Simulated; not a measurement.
# Where Si_P puts its levels in the gap of KPF6 (R-3)

Aim: at which Fermi levels does Si_P in KPF6 (R-3) change its charge? The model is a cell of 64 host atoms with 1 P taken out and 1 Si put in.

Calculated with an electronic-structure code; place-levels on PBEsol runs: charge-transition levels and formation energies with image-charge correction and potential alignment at the atomic sites.

This is a report of a sequence of runs, with most program output left out.

**1. Set-up**

The cell holds 64 atoms: 8 K, 7 P, 48 F and 1 Si. Cell: a = 9.665 Å, b = 9.665 Å, c = 9.665 Å, α = 98.2°, β = 98.2°, γ = 98.2°. It derives from KPF6 (space group R-3). Nearest the centre at fractional (0.500, 0.500, 0.500): Si58 at 0.00 Å, F52 at 1.63 Å, F32 at 1.63 Å, F43 at 1.63 Å, F23 at 1.63 Å, F14 at 1.63 Å, F37 at 1.63 Å, K57 at 3.54 Å.

Structure file:

```xyz
64
Lattice="7.3059 4.2181 4.7174 -7.3059 4.2181 4.7174 0.0000 -8.4361 4.7174" Properties=species:S:1:pos:R:3 pbc="T T T"
K     0.0000    0.0000    3.5380
P     0.0000    0.0000    0.0000
F    -2.4695    1.5192    3.3042
F    -0.0809   -2.8983    3.3042
F    -2.5505   -1.3791    3.7719
F     0.0809    2.8983    3.7719
F     2.4695   -1.5192    3.7719
F     2.5505    1.3791    3.3042
K     0.0000   -4.2181    5.8967
P     0.0000   -4.2181    2.3587
F    -2.4695   -2.6988    5.6629
F    -0.0809   -7.1163    5.6629
F    -2.5505   -5.5971    6.1306
F     0.0809   -1.3198    6.1306
F     2.4695   -5.7373    6.1306
F     2.5505   -2.8390    5.6629
K    -3.6529    2.1090    5.8967
P    -3.6529    2.1090    2.3587
F    -6.1225    3.6283    5.6629
F    -3.7339   -0.7893    5.6629
F    -6.2034    0.7300    6.1306
F    -3.5720    5.0073    6.1306
F    -1.1834    0.5898    6.1306
F    -1.1025    3.4881    5.6629
K    -3.6529   -2.1090    8.2554
P    -3.6529   -2.1090    4.7174
F    -6.1225   -0.5898    8.0216
F    -3.7339   -5.0073    8.0216
F    -6.2034   -3.4881    8.4893
F    -3.5720    0.7893    8.4893
F    -1.1834   -3.6283    8.4893
F    -1.1025   -0.7300    8.0216
K     3.6529    2.1090    5.8967
P     3.6529    2.1090    2.3587
F     1.1834    3.6283    5.6629
F     3.5720   -0.7893    5.6629
F     1.1025    0.7300    6.1306
F     3.7339    5.0073    6.1306
F     6.1225    0.5898    6.1306
F     6.2034    3.4881    5.6629
K     3.6529   -2.1090    8.2554
P     3.6529   -2.1090    4.7174
F     1.1834   -0.5898    8.0216
F     3.5720   -5.0073    8.0216
F     1.1025   -3.4881    8.4893
F     3.7339    0.7893    8.4893
F     6.1225   -3.6283    8.4893
F     6.2034   -0.7300    8.0216
K     0.0000    4.2181    8.2554
P     0.0000    4.2181    4.7174
F    -2.4695    5.7373    8.0216
F    -0.0809    1.3198    8.0216
F    -2.5505    2.8390    8.4893
F     0.0809    7.1163    8.4893
F     2.4695    2.6988    8.4893
F     2.5505    5.5971    8.0216
K     0.0000    0.0000   10.6141
Si    0.0000    0.0000    7.0761
F    -2.4695    1.5192   10.3803
F    -0.0809   -2.8983   10.3803
F    -2.5505   -1.3791   10.8480
F     0.0809    2.8983   10.8480
F     2.4695   -1.5192   10.8480
F     2.5505    1.3791   10.3803
```

Known beforehand: the electronic dielectric constant, (1.88, 1.88, 1.92), and the static one, (7.64, 7.64, 5.17), computed on the host (DFPT, PBEsol).

The cell's shortest repeat is 9.7 Å.

**2. The runs of each charge state**

A transition level is the Fermi level at which two charge states cost the same, so each charge needs its own total energy, at its own relaxed structure.

Each atom starts 0.03 Å or so off its site in a random direction: a symmetric start keeps its symmetry, and would miss off-centre moves and Jahn–Teller distortions. Forces are taken at one point at (¼, ¼, ¼). The cell holds 1 electron more than the neutral one, with a uniform background that keeps it neutral on the whole.

One state's input; the others differ in charge, spin, start and seed, and in occupations where the table says so.

The input, qm1.relax/input.yaml:

```yaml
crystal:
  lattice:
    - [3.65294298, 2.10902761, 2.35869557]
    - [-3.65294298, 2.10902761, 2.35869557]
    - [0.0, -4.21805522, 2.35869557]
  atoms:
    - { symbol: K, position: [0.5, 0.5, 0.5] }
    - { symbol: P, position: [0.0, 0.0, 0.0] }
    - { symbol: F, position: [0.24899483, 0.92503077, 0.22684005] }
    - { symbol: F, position: [0.22684005, 0.24899483, 0.92503077] }
    - { symbol: F, position: [0.07496923, 0.77315995, 0.75100517] }
    - { symbol: F, position: [0.77315995, 0.75100517, 0.07496923] }
    - { symbol: F, position: [0.75100517, 0.07496923, 0.77315995] }
    - { symbol: F, position: [0.92503077, 0.22684005, 0.24899483] }
  supercell: [2, 2, 2]
  defects: [{ substitution: { at: 57, symbol: Si } }]
total_charge: -1
basis:
  ecutwfc: 420
  xc_grid: 2
hamiltonian:
  xc: pbesol
kpoints:
  mp_grid: { grid: [1, 1, 1], shift: [0.25, 0.25, 0.25] }
scf:
  occupations: { method: fixed }
  max_iter: 80
output:
  forces: true
  charged_corrections: { epsilon: [1.88, 1.88, 1.92], static_epsilon: [7.64, 7.64, 5.17] }
relax:
  f_tol: 0.01
  max_steps: 80
  random_displacement: { amplitude: 0.03, seed: 8060 }
checkpoint:
  write: "../qm1.relax.run"
  compress: false
  write_wavefunctions: true
  write_every: 100000
```

Command:

```sh
$ dft run input.yaml --threads 2 --pin off --max-ram 3768MiB --backend cpu --events-out ev --progress --plain --runs-dir out
```

The run of this state that the levels use, under PBEsol:

The input, qm1.point/input.yaml:

```yaml
crystal:
  checkpoint: "../qm1.relax.run"
  host: checkpoint
total_charge: -1
basis:
  ecutwfc: 420
  xc_grid: 2
hamiltonian:
  xc: pbesol
kpoints:
  mp_grid: { grid: [1, 1, 1], shift: [0.25, 0.25, 0.25] }
scf:
  occupations: { method: fixed }
  max_iter: 80
output:
  forces: true
  eigenvalues: true
  charged_corrections:
    epsilon: [1.88, 1.88, 1.92]
    static_epsilon: [7.64, 7.64, 5.17]
    defect_position: [0.5, 0.5, 0.5]
  eigenstates: { localisation: true }
  populations: true
  band_densities: [{ bands: [v1, v1] }, { bands: [c1, c1] }]
  write_density: true
  write_potential: true
  volumetric_format: npy
checkpoint:
  read: "../qm1.relax.run"
  write: "../qm1.point.run"
  compress: false
  write_wavefunctions: false
  write_every: 100000
```

Relaxations under PBEsol at one point at (¼, ¼, ¼); times on 2 threads of Arm Neoverse V2, shared host:

```
charge  moment (μB)  occupations    outcome  steps  largest displacement against the far atoms (Å)     time
    −1            0        fixed  converged      7                                            0.21  2.5 min
     0            1        fixed  converged     10                                            0.11   11 min
```

Single points under PBEsol at one point at (¼, ¼, ¼); times on 2 threads of Arm Neoverse V2, shared host:

```
charge  moment (μB)  occupations    outcome  time
    −1            0        fixed  converged  24 s
     0            1        fixed  converged  56 s
```

Distances (Å) from Si58 to the nearest atoms after relaxation with PBEsol:

```
charge  moment (μB)      1.      2.      3.      4.      5.      6.
    −1            0  F 1.71  F 1.71  F 1.71  F 1.71  F 1.71  F 1.71
     0            1  F 1.69  F 1.69  F 1.69  F 1.69  F 1.69  F 1.69
```

**3. place-levels, PBEsol**

A charged cell interacts with its images and the background, and its potential has another zero than the host's. place-levels removes the first by a point-charge model, screened by the static dielectric constant since the ions have relaxed around the charge, and the second by comparing potentials at atoms far from the defect.

The host is a run of the defect-free crystal in the same cutoffs, grids and k-points, so that basis and sampling errors cancel in part in the differences. The host is run in a cell of 8 atoms on a matching mesh. Its band edges are searched through the zone by a band path, so the gap is smaller than, or equal to, that on the mesh. Chemical potentials are energies per atom of P (black phosphorus) and Si (diamond), run with the same functional and cutoff.

The input, levels.point.yaml:

```yaml
host:
  run: host.point.run
states: [qm1.point.run, q0_M1.point.run]
geometry_from:
  qm1.point.run: qm1.relax.run
  q0_M1.point.run: q0_M1.relax.run
  host.point.run: host.relax.run
chemical_potentials:
  P:
    energy: -740.035931
    dataset: <sha256 of the dataset>
  Si:
    energy: -621.491642
    dataset: "<sha256 of the dataset>"
```

Command:

```sh
$ dft place-levels levels.point.yaml -- --threads 2 --pin off --max-ram 3768MiB
```

The job ended after 0.12 s (2 threads of Arm Neoverse V2, shared host).

Under PBEsol the gap is 7.25 eV, (0/−1) 0.70 eV.

Levels between the charges placed, in eV above the valence top:

```
        gap (eV)  (0/−1)
PBEsol      7.25    0.70
```

Corrections by state:

```
charge  moment (μB)  image terms and alignment (eV)  band filling (eV)                               ε used  over the lowest of its charge, as the program ranks them, band filling apart (eV)
     0          1.0                           0.000                  -                                    -                                                                              0.000
    −1          0.0                           0.291                  -  principal values (5.17, 7.64, 7.64)                                                                              0.000
```

From the program's caveats on the states, each cut to its opening words:

- charge 0 (1 μB): its alignment with the host at atomic sites is doubtful: the mean over the far sites moves by -0.0507 eV from their farther parts to their nearer, more than [...]
- charge 0 (1 μB): its displacements don't fall off away from the defect: farther atoms stand 0.085 Å off the host's places
- charge 0 (1 μB): flagged: stability check not made
- charge −1: how wide its charge is, is not read beside other atoms or cores, and a band state would take no correction
- charge −1: its alignment with the host at atomic sites is doubtful: the mean over the far sites moves by -0.1891 eV from their farther parts to their nearer, more than [...]

Chemical potentials of the elements' reference phases, run alike. Formation energies (elemental references), with the Fermi level at the valence top and at the conduction bottom (gap 7.25 eV):

```
charge  at valence top (eV)  at conduction bottom (eV)  correction included (eV)
     0                 0.81                       0.81                      0.00
    −1                 1.52                      -5.74                      0.29
```

```csv
Fermi level (eV),lowest formation energy (eV)
0.00,0.81
0.66,0.81
1.32,0.20
1.98,-0.46
2.64,-1.12
3.29,-1.78
3.96,-2.44
4.62,-3.10
5.28,-3.76
5.94,-4.42
6.59,-5.08
7.25,-5.74
```

**4. place-levels, LDA**

LDA on the same structure is run to see how far the result rests on the functional, though not on the errors that semilocal functionals share.

qm1.lda/input.yaml, as its differences from qm1.point/input.yaml of step 2:

```diff
@@ -8,3 +8,3 @@
 hamiltonian:
-  xc: pbesol
+  xc: lda
 kpoints:
@@ -12,3 +12,3 @@
 scf:
-  occupations: { method: fixed }
+  occupations: { method: fermi_dirac, width: 0.01 }
   max_iter: 80
@@ -28,4 +28,3 @@
 checkpoint:
-  read: "../qm1.relax.run"
-  write: "../qm1.point.run"
+  write: "../qm1.lda.run"
   compress: false
```

Elapsed: 45 s, on 2 threads; peak memory 1.5 GiB; 88 s of CPU time.

The input, levels.lda.yaml:

```yaml
host:
  run: host.lda.run
states: [qm1.lda.run, q0_M1.lda.run]
geometry_from:
  qm1.lda.run: qm1.relax.run
  q0_M1.lda.run: q0_M1.relax.run
  host.lda.run: host.relax.run
chemical_potentials:
  P:
    energy: -725.958304
    dataset: <sha256 of the dataset>
  Si:
    energy: -608.647425
    dataset: "<sha256 of the dataset>"
```

Command:

```sh
$ dft place-levels levels.lda.yaml -- --threads 2 --pin off --max-ram 3768MiB
```

It took 0.13 s on 2 threads.

Under LDA the gap is 7.02 eV, (0/−1) 0.64 eV; the stage before (PBEsol) gave a gap of 7.25 eV and levels within 0.07 eV of these.

**5. What a wrong or other choice does**

A choice is tested by changing it alone.

levels.try0.yaml is levels.point.yaml with these lines changed:

```diff
+epsilon: 500.0
+static_epsilon: 500.0
```

Command:

```sh
$ dft place-levels levels.try0.yaml -- --threads 2 --pin off --max-ram 3768MiB
```

The job ended after 0.12 s (2 threads of Arm Neoverse V2, shared host).

The change: a very large dielectric constant, which removes the point-charge term and changes the alignment.

Levels in eV above the valence top; the changed ones are not the defect's:

```
           gap (eV)  (0/−1)
  changed      7.25    0.63
as set up      7.25    0.70
```

The largest shift is 0.07 eV.

**6. The ladder**

Levels between neighbouring charges, in eV above each run's own valence top:

```
                                     gap (eV)  (0/−1)  CPU time a state at this stage (restarts are quicker than cold starts)
                  PBEsol, (¼, ¼, ¼)      7.25    0.70                                                                    79 s
LDA on PBEsol structures, (¼, ¼, ¼)      7.02    0.64                                                                 3.6 min
```

**7. What came out**

* gap of the host: 7.25 eV (PBEsol)
* level (0/minus 1): 0.70 eV above the valence top
* lowest of the charges placed, just above the valence top (0.02 eV): 0
* lowest of the charges placed, just below the conduction bottom (0.02 eV): −1
* lowest formation energy at mid-gap of the charges run, elemental references: -2.11 eV

In words: Of the charges placed (−1 and 0), the lowest changes at 0.70 eV (0/−1) above the valence top, in a gap of 7.25 eV. Charges above 0 and below −1 were not placed, so these runs say nothing of levels that involve them. States placed: 0 at 1 μB; −1 at 0 μB. Other spin states or structures, where not listed, weren't placed. Si is taken at its element; compounds, which aren't counted here, bound the chemical potentials and would shift these formation energies. The program doubts the alignment of potentials for at least one state, a sign that the cell is small. Limits: one k-point off the zone centre stands for the whole zone; PBEsol makes the gap too small and tends to spread out bound carriers; where a gas molecule sets a chemical potential or the host's formation energy, its binding is uncorrected.

[Logs are printed without paths, hosts, clocks, repeated set-up lines and the standing remarks that a program may print on its own settings, such as how far it seeks lower states.]

[Hosts, paths, dates, database ids (printed as entryN), source tags and the programs' standing remarks are cut or masked in the printed files.]

[Where a table of states has a column of steps, it counts the stored structures, which are thinned; the runs took as many ionic steps or more.]

[A defect's name tells the site on which it was built; relaxed atoms can leave that site.]

[For some hosts the program warned that the k-mesh of the response run may be too coarse for force constants and the static dielectric constant; such warnings are not shown here.]
